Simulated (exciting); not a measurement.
# Core excitons at the Zr L₃ edge of ZrO2

Aim: the Zr L₃ absorption edge of ZrO2 with the electron–hole interaction treated explicitly, and what each term of the kernel does.

Method: X-ray absorption, core-level Bethe-Salpeter equation, exchange and statically screened direct term, Tamm-Dancoff, all-electron LAPW+lo PBEsol, in exciting sodium.

**1. Starting point**

Symmetry: P2_1/c, No. 14, monoclinic system. The conventional cell has a = 5.149 Å, b = 5.202 Å, c = 5.323 Å, α = 90.00°, β = 99.16°, γ = 90.00°. Zr has 7 O at 2.05 to 2.27 Å nearest. Nearest to O lie 3 Zr at 2.05 to 2.16 Å. O has 4 Zr at 2.15 to 2.27 Å nearest. Farther neighbours and most contacts between anions are not listed.

Structure file:

```xyz
12
Lattice="5.1487 0.0000 0.0000 0.0000 5.2023 0.0000 -0.8478 0.0000 5.2552" Properties=species:S:1:pos:R:3 pbc="T T T"
Zr    0.8210    2.3946    3.7259
Zr    3.0560    4.9958    4.1568
Zr    3.4799    2.8077    1.5293
Zr    1.2449    0.2065    1.0983
O    -0.3601    0.8766    4.4474
O     4.2372    3.4777    3.4353
O     4.6611    4.3257    0.8077
O     0.0637    1.7246    1.8199
O     1.4816    3.8710    5.1459
O     2.3954    1.2699    2.7369
O     2.8193    1.3313    0.1093
O     1.9055    3.9324    2.5183
```

Differences between curves are given as r.m.s. difference over r.m.s. height.

**2. The self-consistent potential**

The species files are the program's own, with muffin-tin radii set in the input.

input.xml

```
<input>
  <title>ZrO2</title>
  <structure speciespath="." autormt="false" epslat="1.0e-5">
    <crystal>
      <basevect>9.7296328961 0.0000000000 0.0000000000</basevect>
      <basevect>0.0000000000 9.8309222163 0.0000000000</basevect>
      <basevect>-1.6020376284 0.0000000000 9.9308107854</basevect>
    </crystal>
    <species speciesfile="Zr.xml" rmt="2.183">
      <atom coord="0.2762000000 0.4603000000 0.7090000000"/>
      <atom coord="0.7238000000 0.9603000000 0.7910000000"/>
      <atom coord="0.7238000000 0.5397000000 0.2910000000"/>
      <atom coord="0.2762000000 0.0397000000 0.2090000000"/>
    </species>
    <species speciesfile="O.xml" rmt="1.583">
      <atom coord="0.0694000000 0.1685000000 0.8463000000"/>
      <atom coord="0.9306000000 0.6685000000 0.6537000000"/>
      <atom coord="0.9306000000 0.8315000000 0.1537000000"/>
      <atom coord="0.0694000000 0.3315000000 0.3463000000"/>
      <atom coord="0.4490000000 0.7441000000 0.9792000000"/>
      <atom coord="0.5510000000 0.2441000000 0.5208000000"/>
      <atom coord="0.5510000000 0.2559000000 0.0208000000"/>
      <atom coord="0.4490000000 0.7559000000 0.4792000000"/>
    </species>
  </structure>
  <groundstate do="fromscratch" xctype="GGA_PBE_SOL" ngridk="3 3 3" rgkmax="6.5" gmaxvr="14" nempty="8" swidth="0.001" maxscl="100" epsengy="1e-5"/>
</input>
```

Run with:

```sh
$ OMP_NUM_THREADS=1 mpirun -n 2 exciting
```

Output:

```text
EXCITING SODIUM started
********************************************************************************
* Ground-state run starting from atomic densities                              *
********************************************************************************
+ Starting initialization                                                      +
 Lattice vectors (cartesian) :
      9.7296328961      0.0000000000      0.0000000000
      0.0000000000      9.8309222163      0.0000000000
     -1.6020376284      0.0000000000      9.9308107854
 Reciprocal lattice vectors (cartesian) :
      0.6457782502     -0.0000000000      0.1041768974
      0.0000000000      0.6391247097     -0.0000000000
      0.0000000000      0.0000000000      0.6326961054
 Unit cell volume                           :     949.8946061020
 Brillouin zone volume                      :       0.2611344583
 Species :    1 (Zr)
     parameters loaded from                 :    Zr.xml
     name                                   :    zirconium
     nuclear charge                         :     -40.00000000
     electronic charge                      :      40.00000000
     atomic mass                            :  166291.17910000
     muffin-tin radius                      :       2.18300000
     # of radial points in muffin-tin       :     400
     atomic positions (lattice) :
       1 :   0.00000000  0.00000000  0.00000000
       2 :   0.44760000  0.50000000  0.08200000
       3 :   0.44760000  0.07940000  0.58200000
       4 :   0.00000000  0.57940000  0.50000000
 Species :    2 (O)
     parameters loaded from                 :    O.xml
     name                                   :    oxygen
     nuclear charge                         :      -8.00000000
     electronic charge                      :       8.00000000
     atomic mass                            :   29165.12203000
     muffin-tin radius                      :       1.58300000
     # of radial points in muffin-tin       :     250
     atomic positions (lattice) :
       1 :   0.79320000  0.70820000  0.13730000
       2 :   0.65440000  0.20820000  0.94470000
       3 :   0.65440000  0.37120000  0.44470000
       4 :   0.79320000  0.87120000  0.63730000
       5 :   0.17280000  0.28380000  0.27020000
       6 :   0.27480000  0.78380000  0.81180000
       7 :   0.27480000  0.79560000  0.31180000
       8 :   0.17280000  0.29560000  0.77020000
 Total number of atoms per unit cell        :      12
 Spin treatment                             :    spin-unpolarised
 Number of Bravais lattice symmetries       :       4
 Number of crystal symmetries               :       4
 k-point grid                               :       3    3    3
 Total number of k-points                   :      10
 k-point set is reduced with crystal symmetries
 R^MT_min * |G+k|_max (rgkmax)              :       6.50000000
 Species with R^MT_min                      :       2 (O)
 Maximum |G+k| for APW functions            :       4.10612761
 Maximum |G| for potential and density      :      14.00000000
 G-vector grid sizes                        :      45    45    45
 Total number of G-vectors                  :   44041
 Maximum angular momentum used for
     APW functions                          :       8
     computing H and O matrix elements      :       8
     potential and density                  :       8
     inner part of muffin-tin               :       2
 Total nuclear charge                       :    -224.00000000
 Total electronic charge                    :     224.00000000
 Total core charge                          :     128.00000000
 Total valence charge                       :      96.00000000
 Number of empty states                     :       8
 Total number of valence states             :      57
 Maximum Hamiltonian size                   :    1209
 Maximum number of plane-waves              :    1125
 Total number of local-orbitals             :      84
 Exchange-correlation type                  :      22
     PBEsol, Phys. Rev. Lett. 100, 136406 (2008)
     Generalised gradient approximation (GGA)
 Smearing scheme                            :    Gaussian
 Smearing width                             :       0.00100000
 Using multisecant Broyden potential mixing
+ Ending initialization                                                        +
********************************************************************************
* Groundstate module started                                                   *
********************************************************************************
 Output level for this task is set to normal
+ Self-consistent loop started                                                 +
 Density and potential initialised from atomic data
+ SCF iteration number :    1                                                  +
 Total energy                               :    -14975.42765617
 _______________________________________________________________
 Fermi energy                               :         0.26919947
 Kinetic energy                             :     15485.06495546
 Coulomb energy                             :    -29942.91034190
 Exchange energy                            :      -505.71895868
 Correlation energy                         :       -11.86331104
 DOS at Fermi energy (states/Ha/cell)       :         0.00000000
 Electron charges :
     core                                   :       128.00000000
     core leakage                           :         0.00022994
     valence                                :        96.00000000
     interstitial                           :        16.96330117
     charge in muffin-tin spheres :
                  atom     1    Zr          :        36.32438673
                  atom     2    Zr          :        36.32438673
                  atom     3    Zr          :        36.32438673
                  atom     4    Zr          :        36.32438673
                  atom     5     O          :         7.74818425
                  atom     6     O          :         7.74818425
                  atom     7     O          :         7.74818425
                  atom     8     O          :         7.74818425
                  atom     9     O          :         7.68660373
                  atom    10     O          :         7.68660373
                  atom    11     O          :         7.68660373
                  atom    12     O          :         7.68660373
     total charge in muffin-tins            :       207.03669883
     total charge                           :       224.00000000
 Estimated fundamental gap                  :         0.25721741
        valence-band maximum at    1      0.0000  0.0000  0.0000
     conduction-band minimum at    6      0.3333  0.0000  0.3333
[... further iterations ...]
| Convergence targets achieved. Performing final SCF iteration                 +
 Total energy                               :    -14989.81094399
 _______________________________________________________________
 Fermi energy                               :         0.32151398
 Kinetic energy                             :     15465.51669673
 Coulomb energy                             :    -29939.59281720
 Exchange energy                            :      -503.82568068
 Correlation energy                         :       -11.90914284
 DOS at Fermi energy (states/Ha/cell)       :         0.00000000
 Electron charges :
     core                                   :       128.00000000
     core leakage                           :         0.00022146
     valence                                :        96.00000000
     interstitial                           :        19.38159960
     charge in muffin-tin spheres :
                  atom     1    Zr          :        36.83013591
                  atom     2    Zr          :        36.83013591
                  atom     3    Zr          :        36.83013591
                  atom     4    Zr          :        36.83013591
                  atom     5     O          :         7.16796938
                  atom     6     O          :         7.16796938
                  atom     7     O          :         7.16796938
                  atom     8     O          :         7.16796938
                  atom     9     O          :         7.15649481
                  atom    10     O          :         7.15649481
                  atom    11     O          :         7.15649481
                  atom    12     O          :         7.15649481
     total charge in muffin-tins            :       204.61840040
     total charge                           :       224.00000000
 Estimated fundamental gap                  :         0.13633182
        valence-band maximum at    1      0.0000  0.0000  0.0000
     conduction-band minimum at    6      0.3333  0.0000  0.3333
+ Self-consistent loop stopped                                                 +
 STATE.OUT is written
********************************************************************************
* Groundstate module stopped                                                   *
********************************************************************************
 Total time spent (seconds)                 :       369.78
| EXCITING SODIUM stopped                                                      =
```

The job ended after 6.2 min (2 MPI ranks of Arm Neoverse V1, shared host).

The mesh shows a gap of 3.71 eV. Core levels (Dirac, from the valence top):

```tsv
atom	level	energy (eV)
Zr	2s1/2	-2459.9
Zr	2p1/2	-2251.6
Zr	2p3/2	-2165.8
Zr	3s1/2	-397.0
Zr	3p1/2	-319.4
Zr	3p3/2	-305.8
Zr	3d3/2	-169.0
Zr	3d5/2	-166.5
O	1s1/2	-501.9
```

**3. A richer basis for the empty states**

Each species file gets more local orbitals, built from u and its energy derivative at 0.15 Ha and u at 0.9 Ha.

input.xml is that of step 2.

SPECIES.xml, added lines

```
<lo l="L">  <!-- L = 0, 1, 2 -->
  <wf matchingOrder="0" trialEnergy="0.1500" searchE="false"/>
  <wf matchingOrder="1" trialEnergy="0.1500" searchE="false"/>
  <wf matchingOrder="0" trialEnergy="0.9000" searchE="false"/>
</lo>
```

Run with:

```sh
$ OMP_NUM_THREADS=1 mpirun -n 2 exciting
```

Output:

```text
EXCITING SODIUM started
********************************************************************************
* Ground-state run starting from atomic densities                              *
********************************************************************************
+ Starting initialization                                                      +
[... lattice and species ...]
 Spin treatment                             :    spin-unpolarised
 Number of Bravais lattice symmetries       :       4
[...]
valence-band maximum at    1      0.0000  0.0000  0.0000
     conduction-band minimum at    6      0.3333  0.0000  0.3333
+ Self-consistent loop stopped                                                 +
 STATE.OUT is written
********************************************************************************
* Groundstate module stopped                                                   *
********************************************************************************
 Total time spent (seconds)                 :       435.47
| EXCITING SODIUM stopped                                                      =
[key lines of the parts left out:]
Total energy                               :    -14989.81453788
Fermi energy                               :         0.32195587
```

Wall time 7.3 min (2 MPI ranks).

Against the first ground state the total energy moves by -8 meV an atom and the gap by 0.00 eV.

(Continued in part 2 of 3.)

[Banner, clock and machine lines of the logs are left out without a mark of their own.]

[Logs are printed without paths, hosts, clocks, repeated set-up lines and the standing remarks that a program may print on its own settings, such as how far it seeks lower states.]

[Hosts, paths, dates, database ids (printed as entryN), source tags and the programs' standing remarks are cut or masked in the printed files.]
